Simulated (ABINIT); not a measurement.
# Plasmon poles against full frequency over many crystals

Which plasmon-pole model comes closest to full-frequency G0W0?

Gaps and energies not marked as measured are computed: ABINIT 10.8.3, plane waves, norm-conserving files.

The database entry behind the starting cell differs from later determinations by our own check (0.1 to 0.3 % short, probably kX units), so it need not match the best structure at ambient conditions.

## (1) Method

For each crystal the dynamic treatments share orbitals, mesh, bands and screening cutoff; contour deformation is the reference. Hartree-Fock needs neither empty bands nor screening.

One of the inputs, for Cs2InAgCl6 (Fm-3m):

```
acell 3*1.0 Angstrom
rprim 
  0.000000000000 5.234500000000 5.234500000000
  5.234500000000 0.000000000000 5.234500000000
  5.234500000000 5.234500000000 0.000000000000
ntypat 4
znucl 55 49 47 17
natom 10
typat 1 1 2 3 4 4 4 4 4 4
xred 
  0.250000000000 0.250000000000 0.250000000000
  0.750000000000 0.750000000000 0.750000000000
  0.000000000000 0.000000000000 0.000000000000
  0.500000000000 0.500000000000 0.500000000000
  0.760210000000 0.239790000000 0.239790000000
  0.239790000000 0.760210000000 0.239790000000
  0.239790000000 0.760210000000 0.760210000000
  0.760210000000 0.239790000000 0.760210000000
  0.239790000000 0.239790000000 0.760210000000
  0.760210000000 0.760210000000 0.239790000000
pp_dirpath "pseudos"
pseudos "Cs.upf, In.upf, Ag.upf, Cl.upf"
ecut 37
ngkpt 2 2 2
nshiftk 1
shiftk 0 0 0
kptopt 1
chksymbreak 0
istwfk *1
occopt 1
irdwfk 1
optdriver 4
nband 262
gwcalctyp 0
ecutsigx 37
symsigma 1
nkptgw 1
kptgw 
  0.0000000000 0.0000000000 0.0000000000
bdgw 
  45 48
ecuteps 4.5
irdscr 1
ppmodel 1
indata_prefix "in"
outdata_prefix "out"
tmpdata_prefix "tmp"
```

## (2) The crystals

| crystal | space group | atoms | Å³/atom | start | mesh | bands | screening cutoff (eV) |
| --- | --- | --- | --- | --- | --- | --- | --- |
| Cs2InAgCl6 (Fm-3m) | Fm-3m | 10 | 28.7 | PBEsol | 2×2×2 | 262 | 122.5 |
| TlBr (Pm-3m) | Pm-3m | 2 | 31.5 | PBE | 2×2×2 | 57 | 122.5 |
| SiC (P6_3mc) | P6_3mc | 4 | 10.3 | PBE | 6×6×4 | 180 | 228.6 |
| CaSe (Fm-3m) | Fm-3m | 2 | 25.8 | PBE | 4×4×4 | 84 | 152.4 |
| GaN (P6_3mc) | P6_3mc | 4 | 11.3 | PBE | 6×6×4 | 80 | 152.4 |
| GaP (P6_3mc) | P6_3mc | 4 | 20.2 | LDA | 3×3×2 | 138 | 152.4 |
| BaH2 (P6_3/mmc) | P6_3/mmc | 6 | 17.4 | PBEsol | 3×3×2 | 323 | 190.5 |

## (3) Gaps on the mesh

In eV.

| crystal | start | contour deformation | Godby-Needs | Hybertsen-Louie | von der Linden-Horsch | Engel-Farid | analytic continuation | COHSEX | Hartree-Fock |
| --- | --- | --- | --- | --- | --- | --- | --- | --- | --- |
| Cs2InAgCl6 (Fm-3m) | 1.04 | 2.56 | 2.63 | 2.57 | 2.48 | 2.50 | 2.19 | 3.17 | 9.39 |
| TlBr (Pm-3m) | 1.86 | 2.38 | 2.36 | 2.36 | 2.36 | 2.39 | 2.31 | 3.41 | 7.69 |
| SiC (P6_3mc) | 2.28 | 3.05 | 2.98 | 3.11 | 2.94 | 3.12 | 3.06 | 4.24 | 9.13 |
| CaSe (Fm-3m) | 2.03 | 4.23 | 4.29 | 4.34 | 4.42 | 4.35 | 4.17 | 4.93 | 10.49 |
| GaN (P6_3mc) | 2.01 | 2.33 | 2.30 | 2.35 | 2.23 | 2.25 | 2.30 | 3.40 | 8.88 |
| GaP (P6_3mc) | 1.19 | 2.20 | 2.20 | 2.19 | 2.29 | 2.20 | 1.93 | 2.81 | 7.94 |
| BaH2 (P6_3/mmc) | 1.47 | 2.93 | 3.05 | 3.14 | 3.09 | 2.99 | 2.80 | 3.96 | 8.65 |

## (4) Differences

| treatment | crystals | mean change from contour deformation (eV) | least | most | mean change (% of the gap) |
| --- | --- | --- | --- | --- | --- |
| Godby-Needs | 7 | +0.02 | −0.06 | +0.13 | +1 |
| Hybertsen-Louie | 7 | +0.06 | −0.02 | +0.22 | +2 |
| von der Linden-Horsch | 7 | +0.02 | −0.10 | +0.19 | +0 |
| Engel-Farid | 7 | +0.02 | −0.08 | +0.12 | +0 |
| analytic continuation | 7 | −0.13 | −0.37 | +0.01 | −5 |
| COHSEX | 7 | +0.89 | +0.60 | +1.20 | +33 |
| Hartree-Fock | 7 | +6.07 | +5.30 | +6.83 | +225 |

## (5) Summary of results

```json
{
  "crystals": "7",
  "nearest to contour deformation": "Godby-Needs, +0.02 eV on average",
  "farthest from contour deformation": "Hartree-Fock, +6.07 eV on average"
}
```

What this shows: Of the dynamic models, Godby-Needs lies nearest to contour deformation (0.05 eV mean absolute difference) and analytic continuation farthest (0.13 eV). Relative to its gap, Cs2InAgCl6 (Fm-3m) responds most to analytic continuation: −0.37 eV on 2.56 eV. The static limits are another matter: COHSEX lacks the factor Z, and Hartree-Fock has no screening at all. For Cs2InAgCl6: a d shell, filled or nearly so, lies near the gap. One-shot GW converges very slowly in bands there, not always from below, and on a semilocal start the gap tends to come out low; starts rich in exact exchange can overshoot instead. For BaH2, CaSe, Cs2InAgCl6, GaN, GaP and TlBr: the many-body steps are scalar-relativistic: spin-orbit coupling is not in them. For CaSe, Cs2InAgCl6, GaN and TlBr: the norm-conserving file of at least one element keeps a d shell over frozen s and p shells of the same row. Exchange with those shells is missing from the self-energy, an error of 0.3 to 0.9 eV in cases checked, whose sign depends on which edge lies on those atoms. For TlBr: where an edge is built on 6p states of lead, bismuth or thallium, scalar-relativistic gaps usually stand too wide, by a few tenths to over one eV.

Measured cost of this study's runs, whether or not they are used above (ABINIT), on shared hosts:

| run | level | formula | atoms | k-mesh | cutoff | bands | screening cutoff | frequencies | hardware | runs | wall time |
| --- | --- | --- | --- | --- | --- | --- | --- | --- | --- | --- | --- |
| states at fixed density | PBEsol | BaH2; Cs2InAgCl6 | 6 to 10 | 2×2×2 to 3×3×2 | 32 Ha to 37 Ha | 288 to 355 | – | – | 8 MPI ranks of Intel Xeon Platinum 8488C (Sapphire Rapids) | 2 | 2.2 to 13 min each |
| screening | PBEsol | BaH2; Cs2InAgCl6 | 6 to 10 | 2×2×2 to 3×3×2 | 32 Ha to 37 Ha | 39 to 323 | 4.5 Ha to 7 Ha | various | 8 MPI ranks of Intel Xeon Platinum 8488C (Sapphire Rapids) | 18 | 7.1 s to 7.9 min each |
| G0W0 self-energy | PBEsol | BaH2; Cs2InAgCl6 | 6 to 10 | 2×2×2 to 3×3×2 | 32 Ha to 37 Ha | 39 to 323 | 4.5 Ha to 7 Ha | various | 8 MPI ranks of Intel Xeon Platinum 8488C (Sapphire Rapids) | 26 | 6.8 to 56 s each |
| one-shot SEX self-energy | PBEsol | BaH2; Cs2InAgCl6 | 6 to 10 | 2×2×2 to 3×3×2 | 32 Ha to 37 Ha | 262 to 323 | 4.5 Ha to 7 Ha | – | 8 MPI ranks of Intel Xeon Platinum 8488C (Sapphire Rapids) | 2 | 3.1 to 9.4 s each |
| one-shot COHSEX self-energy | PBEsol | BaH2; Cs2InAgCl6 | 6 to 10 | 2×2×2 to 3×3×2 | 32 Ha to 37 Ha | 262 to 323 | 4.5 Ha to 7 Ha | – | 8 MPI ranks of Intel Xeon Platinum 8488C (Sapphire Rapids) | 2 | 3.1 to 9.6 s each |
| one-shot Hartree-Fock self-energy | Hartree-Fock on PBEsol | BaH2; Cs2InAgCl6 | 6 to 10 | 2×2×2 to 3×3×2 | 32 Ha to 37 Ha | 16 to 50 | – | – | 8 MPI ranks of Intel Xeon Platinum 8488C (Sapphire Rapids) | 2 | 2.5 to 8.6 s each |
| states at fixed density | LDA | GaP | 4 | 3×3×2 | 45 Ha | 150 | – | – | 6 MPI ranks of Intel Xeon Platinum 8488C (Sapphire Rapids) | 1 | 62 s |
| screening | LDA | GaP | 4 | 3×3×2 | 45 Ha | 36 to 138 | 5.6 Ha | various | 8 MPI ranks of Intel Xeon Platinum 8488C (Sapphire Rapids) | 9 | 32 s to 6.2 min each |
| G0W0 self-energy | LDA | GaP | 4 | 3×3×2 | 45 Ha | 36 to 138 | 5.6 Ha | various | 8 MPI ranks of Intel Xeon Platinum 8488C (Sapphire Rapids) | 13 | 6.5 to 51 s each |
| one-shot SEX self-energy | LDA | GaP | 4 | 3×3×2 | 45 Ha | 30 | 5.6 Ha | – | 4 MPI ranks × 2 threads of Intel Xeon Platinum 8488C (Sapphire Rapids) | 1 | 4.4 s |
| one-shot COHSEX self-energy | LDA | GaP | 4 | 3×3×2 | 45 Ha | 30 | 5.6 Ha | – | 4 MPI ranks × 2 threads of Intel Xeon Platinum 8488C (Sapphire Rapids) | 1 | 7.6 s |
| one-shot Hartree-Fock self-energy | Hartree-Fock on LDA | GaP | 4 | 3×3×2 | 45 Ha | 30 | – | – | 8 MPI ranks of Intel Xeon Platinum 8488C (Sapphire Rapids) | 1 | 18 s |
| states at fixed density | PBE | GaN; SiC | 4 | 6×6×4 | 36 Ha to 37 Ha | 88 to 188 | – | – | 4 MPI ranks of Arm Neoverse V1 | 2 | 1.9 to 2.4 min each |
| screening | PBE | GaN; SiC | 4 | 6×6×4 | 36 Ha to 37 Ha | 23 to 180 | 5.6 Ha to 8.4 Ha | various | 4 MPI ranks of Arm Neoverse V1 | 18 | 21 s to 21 min each |
| G0W0 self-energy | PBE | GaN; SiC | 4 | 6×6×4 | 36 Ha to 37 Ha | 23 to 180 | 5.6 Ha to 8.4 Ha | various | 4 MPI ranks of Arm Neoverse V1 | 26 | 4.1 to 85 s each |
| one-shot SEX self-energy | PBE | GaN; SiC | 4 | 6×6×4 | 36 Ha to 37 Ha | 12 to 22 | 5.6 Ha to 8.4 Ha | – | 4 MPI ranks of Arm Neoverse V1 | 2 | 3.3 s each |
| one-shot COHSEX self-energy | PBE | GaN; SiC | 4 | 6×6×4 | 36 Ha to 37 Ha | 12 to 22 | 5.6 Ha to 8.4 Ha | – | 4 MPI ranks of Arm Neoverse V1 | 2 | 3.2 to 3.4 s each |
| one-shot Hartree-Fock self-energy | Hartree-Fock on PBE | GaN; SiC | 4 | 6×6×4 | 36 Ha to 37 Ha | 12 to 22 | – | – | 4 MPI ranks of Arm Neoverse V1 | 2 | 2.8 to 2.9 s each |
| states at fixed density | PBE | CaSe | 2 | 4×4×4 | 39 Ha | 92 | – | – | 4 MPI ranks of Arm Neoverse N1 | 1 | 44 s |
| screening | PBE | CaSe | 2 | 4×4×4 | 39 Ha | 21 to 84 | 5.6 Ha | various | 4 MPI ranks of Arm Neoverse N1 | 9 | 10 s to 2.4 min each |
| G0W0 self-energy | PBE | CaSe | 2 | 4×4×4 | 39 Ha | 21 to 84 | 5.6 Ha | various | 4 MPI ranks of Arm Neoverse N1 | 13 | 8.7 to 16 s each |
| one-shot SEX self-energy | PBE | CaSe | 2 | 4×4×4 | 39 Ha | 84 | 5.6 Ha | – | 4 MPI ranks of Arm Neoverse N1 | 1 | 6.2 s |
| one-shot COHSEX self-energy | PBE | CaSe | 2 | 4×4×4 | 39 Ha | 84 | 5.6 Ha | – | 4 MPI ranks of Arm Neoverse N1 | 1 | 6.2 s |
| one-shot Hartree-Fock self-energy | Hartree-Fock on PBE | CaSe | 2 | 4×4×4 | 39 Ha | 17 | – | – | 4 MPI ranks of Arm Neoverse N1 | 1 | 5.7 s |
| states at fixed density | PBE | TlBr | 2 | 2×2×2 | 27 Ha | 61 | – | – | 1 thread of Arm Neoverse V2 | 1 | 13 s |
| states at fixed density | PBE | TlBr | 2 | 2×2×2 | 27 Ha | 61 | – | – | 1 thread of Intel Xeon Platinum 8488C (Sapphire Rapids) | 1 | 14 s |
| screening | PBE | TlBr | 2 | 2×2×2 | 27 Ha | 18 to 57 | 4.5 Ha | various | 1 thread of Arm Neoverse V2 | 9 | 2.2 to 7.8 s each |
| screening | PBE | TlBr | 2 | 2×2×2 | 27 Ha | 18 to 57 | 4.5 Ha | various | 1 thread of Intel Xeon Platinum 8488C (Sapphire Rapids) | 9 | 1.9 to 6.2 s each |
| G0W0 self-energy | PBE | TlBr | 2 | 2×2×2 | 27 Ha | 18 to 57 | 4.5 Ha | various | 1 thread of Intel Xeon Platinum 8488C (Sapphire Rapids) | 13 | 3.1 to 5.6 s each |
| one-shot SEX self-energy | PBE | TlBr | 2 | 2×2×2 | 27 Ha | 57 | 4.5 Ha | – | 1 thread of Intel Xeon Platinum 8488C (Sapphire Rapids) | 1 | 1.8 s |
| one-shot COHSEX self-energy | PBE | TlBr | 2 | 2×2×2 | 27 Ha | 57 | 4.5 Ha | – | 1 thread of Intel Xeon Platinum 8488C (Sapphire Rapids) | 1 | 1.8 s |
| one-shot Hartree-Fock self-energy | Hartree-Fock on PBE | TlBr | 2 | 2×2×2 | 27 Ha | 14 | – | – | 1 thread of Arm Neoverse V2 | 1 | 1.9 s |
| one-shot Hartree-Fock self-energy | Hartree-Fock on PBE | TlBr | 2 | 2×2×2 | 27 Ha | 14 | – | – | 1 thread of Intel Xeon Platinum 8488C (Sapphire Rapids) | 1 | 1.7 s |

Each time is that of one step. Some steps read the files of earlier runs, which need not all be listed here.

[Logs are printed without paths, hosts, clocks, repeated set-up lines and the standing remarks that a program may print on its own settings, such as how far it seeks lower states.]

[Left out beforehand: crystals with runaway screening, known faults of the files or negative or very small gaps, and measured values struck by readers.]

[Hosts, paths, dates, database ids (printed as entryN), source tags and the programs' standing remarks are cut or masked in the printed files.]
